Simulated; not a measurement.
# SnF4 (I4/mmm): a many-body input that goes wrong, and its mend

Aim: the G0W0 gap of SnF4 (I4/mmm). The first input has a fault.

Program: an electronic-structure code. Level of theory: G0W0 on PBE, plane waves, PAW. Results are calculated unless marked as measured.

### 1. The structure

The structure is tetragonal, space group I4/mmm (No. 139). Conventional cell: a = 4.050 Å, b = 4.050 Å, c = 7.930 Å, α = 90.00°, β = 90.00°, γ = 90.00°. Sn has 6 F at 1.88 to 2.02 Å nearest. F has 1 Sn at 1.88 Å nearest. Nearest to F lie 2 Sn at 2.02 Å. Farther neighbours and most contacts between anions are not listed.

The cell and positions come from the Crystallography Open Database and are kept as given unless a step says otherwise. The default PAW set here is soft_2. Its files were made with PBE.

### 2. First try

The input, input.yaml:

```yaml
crystal:
  lattice:
    - [-2.025, 2.025, 3.965]
    - [2.025, -2.025, 3.965]
    - [2.025, 2.025, -3.965]
  atoms:
    - { symbol: Sn, position: [0.0, 0.0, 0.0] }
    - { symbol: F, position: [0.237, 0.237, 0.0] }
    - { symbol: F, position: [0.763, 0.763, 0.0] }
    - { symbol: F, position: [0.5, 0.0, 0.5] }
    - { symbol: F, position: [0.0, 0.5, 0.5] }
kpoints:
  mp_grid: { grid: [4, 4, 4] }
hamiltonian:
  xc: pbe
scf:
  occupations: { method: fixed }
gw:
  n_empty_bands: 68
  ecut_chi: 5
  qp_bands: [v2, c2]
  qp_kpoints: band_edges
  screening: { model: contour_deformation }
```

Started as:

```bash
$ dft run input.yaml --threads 3 --pin off --max-ram 64512MiB --backend cuda --events-out ev --progress --plain --runs-dir out --devices 1 --max-vram 24GiB  # rebuilt from the run's record
```

Numbers of over 12 decimals in the logs are rounded to 6 here.

What it wrote:

```text
GPUs: using 1 of 1 available (devices: 1).
Engine: dft, x86_64-unknown-linux-gnu
Pseudopotentials: kind: paw
Pseudopotential: Sn, paw, valence charge 14, recommended cutoff 420 eV (normal), Sn.paw
Pseudopotential: F, paw, valence charge 7, recommended cutoff 420 eV (normal), F.paw
Functional definition: PBE
  parameter kappa = 0.804
  parameter beta = 0.066725
  exchange = pbe_x(kappa = kappa, mu = beta*pi^2/3)
  correlation = pbe_c(beta = beta)
device memory: the entry about to start is reckoned to put 0.8 GiB on a device that reports 44.6 GiB free (of which the cap on the GPU budget leaves the run 24.0 GiB)
GPU FFT provider: cuFFT
GPU libraries: cuBLAS 13.8.2, cuFFT 12.4.0, cuSOLVER 12.3.4
Crystal: 5 atoms, lattice volume = 65.036 Å³
Basis set: ecut = 420 eV, 1273 PW (Γ)
Bands: 26, of which v1, the nominal top of the filled ones, is band 21 counted from 1 (20 counted from 0)
Symmetry: 16 space group operations
Space group: I4/mmm (ITA 139), of the structure as read, at distance tolerance 4.0e-5 Å
k-points: 13 of 64
Non-local potential: Sn, projectors of the file, l = 0: 2, l = 1: 2, l = 2: 2, l = 3: 2
Non-local potential: F, projectors of the file, l = 0: 2, l = 1: 2, l = 2: 1
PAW form: soft (Blöchl's): semilocal exchange-correlation on the pseudo side does not see the compensation charge
PAW one-centre angular grid: Sn, 590 points (default); XC on 64 Gauss nodes
PAW one-centre angular grid: F, 110 points (default); XC on 64 Gauss nodes
Initial density: superposition of atomic densities (neutral atoms: chi_scale 0, normalization atom), corrected by the library's trained network
Initial wavefunctions: pseudopotential atomic-orbital guess
GPU buffer pool allocated for 46656 grid points (all kernels)
GPU transforms: local potential and band sums: pruned to the plane-wave sphere, on 36×36×36
Functional: x = pbe(κ = 0.804, μ = 0.219515), c = pbe(β = 0.066725)
SCF iter   1: F=—  HF=-9258.211117 eV  |F-HF|=—  |Δ(HF+E_count)|=         —  Δρ=2.21e-3  dr2=2.94e-3  ethr=1.77e-3  ⟨swp⟩=4.1  Hψ=1452  notcnv=0  defer=35
preconditioner: auto → none  [insulator: Δε(μ)=3.596 eV  Ē_g=20.621 eV  n_scr=14 (ndim 8)  ℏωp=29.8 eV  f_vac=0.107  ε∞_Penn≈3.1]
SCF iter   2: F=—  HF=-9258.212275 eV  |F-HF|=—  |Δ(HF+E_count)|=   1.16e-3  Δρ=2.23e-3  dr2=1.51e-3  ethr=7.00e-6  ⟨swp⟩=3.0  Hψ=762  notcnv=0  defer=37
SCF iter   3: F=—  HF=-9258.212060 eV  |F-HF|=—  |Δ(HF+E_count)|=   2.15e-4  Δρ=6.85e-4  dr2=1.35e-4  ethr=3.60e-6  ⟨swp⟩=2.1  Hψ=496  notcnv=0  defer=37
SCF iter   4: F=—  HF=-9258.212163 eV  |F-HF|=—  |Δ(HF+E_count)|=   1.03e-4  Δρ=1.28e-4  dr2=3.14e-6  ethr=3.21e-7  ⟨swp⟩=2.1  Hψ=479  notcnv=0  defer=33
SCF iter   5: F=—  HF=-9258.212169 eV  |F-HF|=—  |Δ(HF+E_count)|=   6.22e-6  Δρ=3.42e-5  dr2=2.15e-7  ethr=7.47e-9  ⟨swp⟩=2.0  Hψ=556  notcnv=0  defer=14
SCF iter   6: F=-9258.212170 eV  HF=-9258.212170 eV  |F-HF|=5.01e-8  |Δ(HF+E_count)|=   3.42e-7  Δρ=1.48e-5  dr2=8.47e-8  ethr=2.38e-10  ⟨swp⟩=7.9  Hψ=1287  notcnv=0
SCF 1 converged in 6 iterations: F = -9258.212170 eV  dr2 = 8.47e-8
[...]
device memory: the entry about to start is reckoned to put 0.9 GiB on a device that reports 44.5 GiB free (of which the cap on the GPU budget leaves the run 24.0 GiB)
NSCF: frozen V_eff on 13 k-points, pencils in batches of 32, up to order 104
[...]
device memory: the entry about to start is reckoned to put 3.0 GiB on a device that reports 44.6 GiB free (of which the cap on the GPU budget leaves the run 24.0 GiB)
NSCF: frozen V_eff on 13 k-points
G₀W₀ screening: q 1/13
[... further progress lines ...]
device memory: the entry about to start is reckoned to put 0.5 GiB on a device that reports 39.2 GiB free (of which the cap on the GPU budget leaves the run 24.0 GiB)
NSCF: frozen V_eff on 1 k-points
[...]
k-point 1: bands = [... 17 lower, 1.6560, 1.8749, 2.0719, 2.4745, 7.9614, 13.6033, 14.2413, 15.3771, ... 1 higher]
  k-point 2: bands = [... 17 lower, 1.7546, 2.0845, 2.4229, 2.7054, 10.6984, 11.6457, 12.2437, 14.0800, ... 1 higher]
  k-point 12: bands = [... 17 lower, 1.6687, 1.6687, 2.5484, 2.5484, 7.4451, 13.2867, 15.4131, 16.0792, ... 1 higher]
--- G₀W₀: contour deformation, 5 samples at zero and on the imaginary axis and 3 off it, 64 q-points, 68 empty bands' worth ---
  eigenvalues of the whole cell's RPA ε∞ on this k-mesh (on a slab, of 1 + 4πα/V) = 2.4634, 2.4634, 2.7353; static W/v taken at q = 0 is 0.392962
  gw.qp_kpoints: band_edges: 13 of 13 stored k-points solved, in 1 pass; an edge of the gap read off the rows below is read off those points alone
  `?` marks the rows in doubt; gw_qp.tsv's column doubts and the gw_qp event give each row's grounds
    ik  band        ε_KS         Σx   Σc(E_QP)       V_xc       Z   E_QP_lin       E_QP  E_QP is
     0    20      2.4671   -32.1330     3.5364   -24.0309  0.8831    -2.3727    -2.0986  root ?
     0    21      2.4671   -32.1330     3.5364   -24.0309  0.8831    -2.3727    -2.0986  root ?
     0    22      6.2662   -14.8455    -2.2059   -19.1933  0.9000     8.4425     8.4081  root
     0    23     14.5110    -6.2852    -2.8546   -11.2218  0.8897    16.6217    16.5928  root
     1    20      2.0719   -31.4861     3.6314   -23.2390  0.8805    -2.8323    -2.5439  root ?
     1    21      2.4745   -32.1551     3.5498   -24.0442  0.8829    -2.3609    -2.0865  root ?
     1    22      7.9614   -15.0883    -2.5419   -20.0997  0.8938    10.4931    10.4309  root
     1    23     13.6033   -10.1963    -3.0595   -16.2060  0.8805    16.6447    16.5536  root
     2    20      2.4229   -31.9612     3.5777   -23.8284  0.8820    -2.4077    -2.1323  root ?
     2    21      2.7054   -32.5938     3.5438   -24.4346  0.8842    -2.1869    -1.9100  root ?
     2    22     10.6984   -16.1635    -3.2229   -22.5951  0.8723    14.0540    13.9071  root ?
     2    23     11.6457    -8.9917    -2.7851   -14.5338  0.8911    14.4731    14.4028  root
     3    20      2.2294   -31.6504     3.5472   -23.5817  0.8819    -2.5642    -2.2921  root ?
     3    21      2.3397   -31.9550     3.5596   -23.8203  0.8823    -2.5119    -2.2353  root ?
     3    22      7.3441   -15.4672    -2.4071   -20.2127  0.8961     9.7321     9.6825  root
     3    23     13.8903   -10.5183    -3.0971   -16.3076  0.8859    16.6595    16.5825  root
     4    20      2.3597   -31.9884     3.5775   -23.8309  0.8822    -2.4980    -2.2203  root ?
     4    21      2.4992   -32.2536     3.5627   -24.0813  0.8832    -2.3884    -2.1103  root ?
     4    22      9.4340   -15.5621    -2.9078   -21.3539  0.8852    12.4447    12.3181  root ?
     4    23     12.1336   -10.2872    -2.8669   -15.7997  0.8814    14.8189    14.7791  root
     5    20      2.0820   -31.6793     3.6214   -23.4295  0.8810    -2.8351    -2.5464  root ?
     5    21      2.2132   -31.9055     3.5820   -23.7072  0.8823    -2.6845    -2.4032  root ?
[...]
5    23     12.2624   -10.8100    -2.8886   -16.1651  0.8761    14.7432    14.7289  root
[...]
6    22      8.2707   -15.3306    -2.6320   -20.5996  0.8923    10.9857    10.9077  root
     6    23     13.7068    -9.9237    -3.0567   -15.6193  0.8829    16.3995    16.3458  root
[...]
7    23     11.9444    -9.7568    -2.8381   -15.3469  0.8867    14.7588    14.6965  root
[...]
8    22      6.9195   -16.2687    -2.2870   -20.8013  0.8976     9.2074     9.1651  root
     8    23     13.6270    -7.7161    -2.8811   -12.7829  0.8903    15.8417    15.8127  root
[...]
10    21      2.3239   -32.2294     3.5643   -24.0359  0.8832    -2.5838    -2.3053  root ?
[...]
10    23     12.4045   -11.0404    -2.9280   -16.5678  0.8749    15.0254    15.0039  root
    11    20      2.2401   -32.0397     3.5689   -23.8488  0.8827    -2.6620    -2.3820  root ?
    11    21      2.6269   -32.4617     3.5490   -24.2931  0.8838    -2.2698    -1.9927  root ?
    11    22      8.5812   -15.6668    -2.7206   -21.1963  0.8908    11.4873    11.3902  root
    11    23     13.7631   -10.0620    -3.0796   -15.9214  0.8830    16.6176    16.5429  root
    12    20      2.5484   -32.3337     3.5558   -24.1561  0.8834    -2.3520    -2.0735  root ?
    12    21      2.5484   -32.3337     3.5558   -24.1561  0.8834    -2.3520    -2.0735  root ?
    12    22      7.4451   -16.8247    -2.4188   -21.7355  0.8958     9.9951     9.9371  root
    12    23     13.2867    -9.1507    -2.9135   -14.2317  0.8942    15.4904    15.4542  root
[key lines of the parts left out:]
SCF converged after 6 iterations
Free energy (F): -9258.212170 eV
Fermi energy:    2.705444 eV
```

Elapsed: 32 s, on 1 × NVIDIA H100 80GB HBM3 (shared by 3 runs) with 3 threads of AMD EPYC 7R13 (Zen 3), shared host; peak memory 1.1 GiB.

Reading the cycles: dr2 is the Hartree energy of the density residual (eV), the measure of convergence; HF is the Harris–Foulkes estimate of the energy, which meets the free energy F at convergence.

**Diagnosis.**

The run ended normally, though the input holds a fault or crude settings.

The fault: screening cutoff of a few eV. Such a cutoff keeps only a few plane waves in the dielectric matrix, so local fields and the Coulomb hole are lost.

It printed a gap of 10.32 eV, which is an artefact of the settings.

### 3. A better input

G0W0 replaces the xc potential by the self-energy, built once from these orbitals. Only a window of levels is corrected, while the sums run over the empty bands that the input names.

input.yaml, as its differences from that of step 2:

```diff
@@ -12,3 +12,3 @@
 kpoints:
-  mp_grid: { grid: [4, 4, 4] }
+  mp_grid: { grid: [6, 6, 6] }
 hamiltonian:
@@ -18,4 +18,4 @@
 gw:
-  n_empty_bands: 68
-  ecut_chi: 5
+  n_empty_bands: 147
+  ecut_chi: 100.0
   qp_bands: [v2, c2]
```

What it wrote:

```text
GPUs: using 1 of 1 available (devices: 1).
[...]
GPU FFT provider: cuFFT
GPU libraries: cuBLAS 13.8.2, cuFFT 12.4.0, cuSOLVER 12.3.4
Crystal: 5 atoms, lattice volume = 65.036 Å³
Basis set: ecut = 420 eV, 1273 PW (Γ)
Bands: 26, of which v1, the nominal top of the filled ones, is band 21 counted from 1 (20 counted from 0)
Symmetry: 16 space group operations
[...]
k-points: 30 of 216
[...]
GPU buffer pool allocated for 46656 grid points (all kernels)
[...]
SCF iter   1: F=—  HF=-9258.210992 eV  |F-HF|=—  |Δ(HF+E_count)|=         —  Δρ=2.20e-3  dr2=2.94e-3  ethr=1.77e-3  ⟨swp⟩=4.1  Hψ=3355  notcnv=0  defer=85
[...]
SCF iter   6: F=-9258.211976 eV  HF=-9258.211976 eV  |F-HF|=4.33e-8  |Δ(HF+E_count)|=   3.21e-7  Δρ=1.26e-5  dr2=6.23e-8  ethr=2.38e-10  ⟨swp⟩=8.1  Hψ=3040  notcnv=0
SCF 1 converged in 6 iterations: F = -9258.211976 eV  dr2 = 6.23e-8
[...]
0    20      2.4671   -32.1222     6.2535   -24.0309  0.7612     0.5639     0.6293  root
     0    21      2.4671   -32.1222     6.2535   -24.0309  0.7612     0.5639     0.6293  root
     0    22      6.2662   -14.8773    -2.8148   -19.1934  0.8485     7.7806     7.7675  root
     0    23     14.5110    -6.2905    -3.7010   -11.2217  0.8672    15.7522    15.7412  root
     1    20      2.0218   -31.0834     6.1517   -23.0484  0.7590     0.0621     0.1386  root
     1    21      2.4741   -32.1442     6.2581   -24.0468  0.7611     0.5692     0.6348  root
     1    22      7.0927   -15.1625    -2.9637   -19.7718  0.8445     8.7569     8.7383  root
     1    23     14.5579    -9.8347    -4.0275   -15.6424  0.8383    16.3559    16.3381  root
[...]
29    20      2.5484   -32.3274     6.3036   -24.1561  0.7610     0.6122     0.6807  root
    29    21      2.5484   -32.3274     6.3036   -24.1561  0.7610     0.6122     0.6807  root
    29    22      7.4451   -16.8376    -3.0239   -21.7355  0.8360     9.3455     9.3190  root
    29    23     13.2867    -9.1544    -3.5738   -14.2317  0.8500    14.7952    14.7901  root
[key lines of the parts left out:]
SCF converged after 6 iterations
Free energy (F): -9258.211976 eV
Fermi energy:    2.705438 eV
```

Run time: 24 s. Hardware: 1 × NVIDIA H100 80GB HBM3 (shared by 3 runs) with 3 threads; peak memory 1.3 GiB; 39 s of CPU time.

Numbers from this step:

| Property | Result |
| --- | --- |
| bands summed | 168 |
| RPA ε∞ on this mesh (eigenvalues) | 2.379, 2.384, 2.384 |
| plane waves in the screening matrix | 131 |
| q-points in the mesh | 216 |
| G0W0 gap on the mesh | 6.907 eV |
| k of the valence top | 0, 0, -0.5 |
| k of the conduction bottom | 0, 0, 0 |
| starting gap on the mesh | 3.561 eV |
| Z at the valence top | 0.7625 |
| Z at the conduction bottom | 0.8485 |
| least direct G0W0 gap on the computed points | 7.138 eV |

The gap on the mesh goes from 3.56 eV to 6.91 eV, a correction of +3.35 eV. Between the two edge states, bare exchange in place of the xc potential would open the gap by 12.47 eV, and correlation takes back 9.12 eV.

### 4. Outcome

- first try: converged after 32 s
- better run: G0W0 gap on the mesh 6.91 eV (6×6×6 mesh, 147 empty bands, screening to 100 eV)

The second run differs in: mesh, empty bands and screening cutoff (eV). Bands and cutoff are finite, so the gap is not at the basis limit. The miss can reach some tenths of an eV and take either sign; the mesh is an error of its own. The many-body steps are scalar-relativistic: spin-orbit coupling is not in them.

[Paths, hosts, dates, memory and timing lines, banners, echoed tables and standing remarks are left out of the program output.]

[Logs are printed without paths, hosts, clocks, repeated set-up lines and the standing remarks that a program may print on its own settings, such as how far it seeks lower states.]

[Runs of the session that timed out or met a known fault of the program may be left out.]

[Cells called generated may have been cut or substituted from an entry of the Crystallography Open Database or the Materials Project.]

[Hosts, paths, dates, database ids (printed as entryN), source tags and the programs' standing remarks are cut or masked in the printed files.]
